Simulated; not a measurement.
# MgF2 (P4_2/mnm): Na_Mg, q = 0, part 2 of 2

Aim: the structure, spin and electronic states of Na_Mg in MgF2 (P4_2/mnm) with charge 0. The model is a cell of 72 host atoms with 1 Mg taken out and 1 Na put in.

Plane-wave PAW DFT, PBEsol; relaxation and single points of a defect supercell.

So far: Set-up; Geometry, PBEsol.

## Step 3: Single point

Level of this step: plane-wave PAW DFT, PBEsol; single point of a neutral defect supercell on the structure relaxed with PBEsol; PAW set soft_1.

Defect states can disperse in a cell of this size, so the energy is taken again at a 2×2×2 shifted mesh, on the relaxed structure. This run also reports how far each state near the gap is spread, and the spin density at the nuclei.

The sampling is now a 2×2×2 shifted mesh.

Input file q0_M1.point/input.yaml:

```yaml
crystal:
  checkpoint: "../q0_M1.relax.run"
  host: checkpoint
basis:
  ecutwfc: 420
  xc_grid: 2
hamiltonian:
  xc: pbesol
  pseudopotentials: { kind: paw, paw: { folder: soft_1 }, xc_functional: pbe }
kpoints:
  mp_grid: { grid: [2, 2, 2], shift: [0.5, 0.5, 0.5] }
magnetization:
  spin_polarized: true
  initial_magnetization: 1
  spin_locking: { lock_magnetization: hard }
scf:
  occupations: { method: fermi_dirac, width: 0.01 }
  max_iter: 100
output:
  forces: true
  eigenvalues: true
  charged_corrections:
    epsilon: [2.03, 2.03, 2.06]
    static_epsilon: [5.73, 5.73, 4.84]
    defect_position: [0.5, 0.5, 0.666667]
  eigenstates: { localisation: true }
  populations: true
  efg: {}
checkpoint:
  read: "../q0_M1.relax.run"
  write: "../q0_M1.point.run"
  compress: false
  write_wavefunctions: false
  write_every: 100000
```

On the command line:

```bash
$ dft run input.yaml --threads 4 --pin off --max-ram 15073MiB --backend cpu --events-out ev --progress --plain --runs-dir out
```

Numbers of over 12 decimals in the logs are rounded to 6 here.

The log of the run:

```text
[...]
crystal.checkpoint: the structure is that of <dir>, a `relax` run, at its step 5: its result, under pbesol at a charge of 0 e; 72 atoms read, 0 with a starting moment; crystal.structure_sha256 for this input is
[...]
Crystal: 72 atoms, lattice volume = 791.292 Å³
Basis set: ecut = 420 eV, 15483 PW (Γ), exchange–correlation on 128×128×128 points (8 copies of the dense FFT grid, shifted against one another)
Bands: 360, of which v1, the nominal top of the filled ones, is band 288 counted from 1 (287 counted from 0)
Symmetry: 1 space group operations
[...]
k-points: 4 of 8 (time reversal used)
[...]
Starting moments: Σ|m| = 1 μB on 72 of 72 sites; this step starts from the density that it was given
[...]
SCF iter  13: F=-83988.409595 eV  HF=-83988.409595 eV  |F-HF|=1.12e-9  |Δ(HF+E_count)|=   2.60e-9  Δρ=4.91e-7 (↑1.46e-7 ↓4.91e-7)  dr2=2.05e-9  dr2_m=3.79e-10  M=1.000 μB ∫|m|=1.080 μB  ethr=2.35e-12  ⟨swp⟩=2.1  Hψ=5197  notcnv=0
SCF 1 converged in 13 iterations: F = -83988.409595 eV  dr2 = 2.05e-9
[...]
SCF converged after 13 iterations
Stability checked in part: among states of this total moment the steps that led to this state did not find it unstable. No probe was made; neither looks for a lower state of another moment (fixed_total_moment; see scf.lower_state_search)
Magnetization: 1.0000 μB (288.0000 up, 287.0000 down)
Absolute magnetization: 1.0810 μB (∫|ρ↑−ρ↓|, with the PAW one-centre terms)
[...]
Per-site moments (μB) at R_I (Å): [(-0.000147115, 0.820300), (-7.303504657064364e-5, 0.818109), (0.024393, 0.821953), [... 69 left out ...]
Free energy (F): -83988.409595 eV
[...]
Internal energy: -83988.409323 eV  (E = F + TS)
E sigma→0 (E₀):  -83988.409459 eV
Entropy (-TS):   -0.000272 eV (-0.004 meV/atom)
Fermi energy:    2.037844 (↑ 5.826872, ↓ 2.032880) eV
[...]
--- Forces (eV/Å), atoms counted from 1 ---
  atom   1  Mg     0.00079289    -0.00225036    -0.00939044
  atom   2  Mg     0.00239227     0.00358051     0.00139327
  [... 12 atoms left out ...]
  atom  15  F     -0.00844569    -0.00570521    -0.00162580
  [... 12 atoms left out ...]
  atom  28  F     -0.00190304    -0.00460067    -0.00217419
  [... 4 atoms left out ...]
  atom  33  F     -0.00260289    -0.00123140     0.00134953
  atom  34  F      0.00474136    -0.00042802     0.00209072
  [... 13 atoms left out ...]
  atom  48  F     -0.00534855    -0.00096253    -0.00408885
  [... 5 atoms left out ...]
  atom  54  F      0.00163606     0.00304548     0.00238473
  [... 1 atom left out ...]
  atom  56  Mg    -0.00638621    -0.00553870     0.00728040
  [... 5 atoms left out ...]
  atom  62  Mg     0.00612619     0.00431943    -0.00764738
  [... 5 atoms left out ...]
  atom  68  Na     0.00323246    -0.00136627     0.00018172
  [... 2 atoms left out ...]
  atom  71  F      0.00948658     0.00681115    -0.00289286
  [... 1 atom left out ...]
  max |Σ_I F_I| component: 2.51e-6 eV/Å
--- PAW observables at the nuclei: V_zz in 10²¹ V/m², potentials from the cell's mean, atoms counted from 1 ---
  [... 28 lines on atoms farther from the defect left out ...]
  atom  15  F  V_zz =    -2.055441   η = 0.5038   by run symmetry: allowed
            electrostatic potential = -735.832632 V   contact ρ = 3115.393711 e/Å³   contact ρ_s (e/Å³): all electrons +0.014757, valence +0.143888
  [... 24 lines on atoms farther from the defect left out ...]
  atom  28  F  V_zz =    -3.687714   η = 0.5236   by run symmetry: allowed
[...]
atom  33  F  V_zz =    -4.311769   η = 0.3994   by run symmetry: allowed
[...]
atom  34  F  V_zz =    -3.703004   η = 0.5130   by run symmetry: allowed
[...]
atom  48  F  V_zz =    -3.702983   η = 0.5056   by run symmetry: allowed
[...]
atom  54  F  V_zz =    -3.706910   η = 0.5038   by run symmetry: allowed
[...]
atom  56  Mg V_zz =    +0.482849   η = 0.4254   by run symmetry: allowed
[...]
atom  62  Mg V_zz =    +0.484648   η = 0.4248   by run symmetry: allowed
[...]
atom  68  Na V_zz =    +0.755184   η = 0.9920   by run symmetry: allowed
[...]
atom  71  F  V_zz =    -2.060269   η = 0.4928   by run symmetry: allowed
[...]
--- Band table (eV; the first three rows and the last of 8) ---
[...]
[... further k-points left out ...]
--- Löwdin populations: 72 sites ---
  site symbol       q [e]    m [muB]
     0     Mg      8.3439    -0.0004
     1     Mg      8.3439    -0.0002
  [... 12 atoms left out ...]
    14      F      7.7190     0.0767
  [... 12 atoms left out ...]
    27      F      7.7149     0.0863
  [... 4 atoms left out ...]
    32      F      7.7642     0.0138
    33      F      7.7145     0.0868
  [... 13 atoms left out ...]
    47      F      7.7142     0.0871
  [... 5 atoms left out ...]
    53      F      7.7141     0.0872
  [... 1 atom left out ...]
    55     Mg      8.3392    -0.0009
  [... 5 atoms left out ...]
    61     Mg      8.3392    -0.0009
  [... 5 atoms left out ...]
    67     Na      8.2370    -0.0012
  [... 2 atoms left out ...]
    70      F      7.7187     0.0770
  [... 1 atom left out ...]
  spilling = 0.004150 (of n_electrons = 575.000000)
```

Run time: 4 min. Hardware: 4 threads of Arm Neoverse V1, shared host; peak memory 5.4 GiB; 16 min of CPU time.

The column dr2 measures how far the density is from self-consistency, as an energy; F and HF (Harris–Foulkes) agree once it is small.

Under PBEsol at a 2×2×2 shifted mesh the largest force component on this structure is 0.01 eV/Å.

States next to the filling edge at the first k-point, on the run's own zero (eigenstates.tsv). The participation number counts the atoms that a state is spread over, of 72; bands count from 0.

```tsv
spin	band	energy (eV)	occupation	participation	largest share on	share
down	281	1.794	1.00	21.8	F48	0.09
down	282	1.837	1.00	21.9	F34	0.09
down	283	1.865	1.00	11.3	F28	0.14
down	284	1.948	1.00	13.4	F28	0.13
down	285	1.950	1.00	8.1	F15	0.24
down	286	1.960	1.00	13.2	F48	0.13
down	287	2.096	0.00	22.0	F54	0.09
down	288	9.686	0.00	69.9	F11	0.02
down	289	10.872	0.00	55.4	F33	0.03
down	290	10.940	0.00	53.6	F3	0.03
down	291	11.023	0.00	58.0	F11	0.04
up	282	1.735	1.00	28.6	F28	0.06
up	283	1.750	1.00	18.3	F28	0.10
up	284	1.795	1.00	20.0	F71	0.10
up	285	1.804	1.00	22.4	F28	0.09
up	286	1.826	1.00	17.7	F15	0.12
up	287	1.976	1.00	42.5	F28	0.04
up	288	9.679	0.00	69.9	F11	0.02
up	289	10.862	0.00	55.4	F33	0.03
up	290	10.931	0.00	53.6	F3	0.03
up	291	11.015	0.00	58.3	F11	0.03
up	292	11.915	0.00	63.4	F3	0.03
```

Under PBEsol at the first k-point of a 2×2×2 shifted mesh, the highest filled state is spin up, spread over 43 of 72 atoms, and the lowest empty one, 0.12 eV above it, is spin down, spread over 22 of 72 atoms.

Löwdin populations of the atoms near the centre, and their excess over far atoms of the same element, which can also hold differences between inequivalent host sites (the log counts sites from 0):

```tsv
atom	distance from the centre (Å)	electrons	excess
Na68	0.01	8.237	-
F71	2.11	7.719	-0.050
F15	2.12	7.719	-0.050
F54	2.19	7.714	-0.054
F48	2.19	7.714	-0.054
F34	2.19	7.714	-0.054
F28	2.19	7.715	-0.054
Mg56	3.07	8.339	-0.005
```

The largest moments in the atoms' spheres: F54 0.08, F48 0.08, F34 0.08, F28 0.08, F71 0.07, F15 0.07 μB.

Isotropic hyperfine couplings from the contact spin densities (Fermi contact term with core polarisation, no dipolar part), the largest:

```tsv
atom	isotope	distance from the centre (Å)	contact spin density (e/Å³)	A (MHz)
F54	19F	2.19	0.0167	10.4
F48	19F	2.19	0.0167	10.4
F34	19F	2.19	0.0166	10.4
F28	19F	2.19	0.0165	10.3
F71	19F	2.11	0.0148	9.2
F15	19F	2.12	0.0148	9.2
Na68	23Na	0.01	-0.0158	-2.8
F3	19F	3.67	0.00435	2.7
F65	19F	3.66	0.00432	2.7
F59	19F	3.66	0.00416	2.6
```

## Step 4: Summary of results

- charge: 0
- total moment: 1.00 μB, locked in the input
- energy gained in the first finished relaxation of this state as set up: 1.52 eV, from the randomly displaced start
- largest displacement from the ideal sites: 0.20 Å
- neighbours of Na68: F 2.12, F 2.12, F 2.19, F 2.19, F 2.19, F 2.19 Å
- move of Na68 off its site: 0.00 Å
- highest filled state at the first k-point: spin up, spread over 43 of 72 atoms
- lowest empty state at the first k-point: 0.12 eV above it, spin down, spread over 22 of 72 atoms
- largest moment in an atom's sphere: 0.08 μB on F54; 3 others come within a tenth of that

At charge 0 the cell relaxes by 1.52 eV from its start (a figure that depends in part on that start) in its first finished relaxation; after the last one (PBEsol) atoms stand up to 0.20 Å from the ideal sites; at the first k-point the highest filled state is spread over 43 of 72 atoms and the lowest empty one lies 0.12 eV above it. place-levels (PBEsol) holds charge 0 at 1 μB, and puts (+1/0) at 0.00 eV (with band filling) and (0/−1) at 0.43 eV above the valence top, with a gap of 6.89 eV. The energy fell by 1.523 eV from the randomly displaced start; against the sites as typed, F34 ends farthest off, by 0.20 Å, once the mean shift is taken out. Under PBEsol the spin or a carrier reads as spread out; as far as it is, those hyperfine couplings shrink as the cell grows and aren't those of a centre alone. Keep in mind: PBEsol makes the gap too small and tends to spread out bound carriers.

[Logs are printed without paths, hosts, clocks, repeated set-up lines and the standing remarks that a program may print on its own settings, such as how far it seeks lower states.]

[Hosts, paths, dates, database ids (printed as entryN), source tags and the programs' standing remarks are cut or masked in the printed files.]

[A defect's name tells the site on which it was built; relaxed atoms can leave that site.]

[For some hosts the program warned that the k-mesh of the response run may be too coarse for force constants and the static dielectric constant; such warnings are not shown here.]
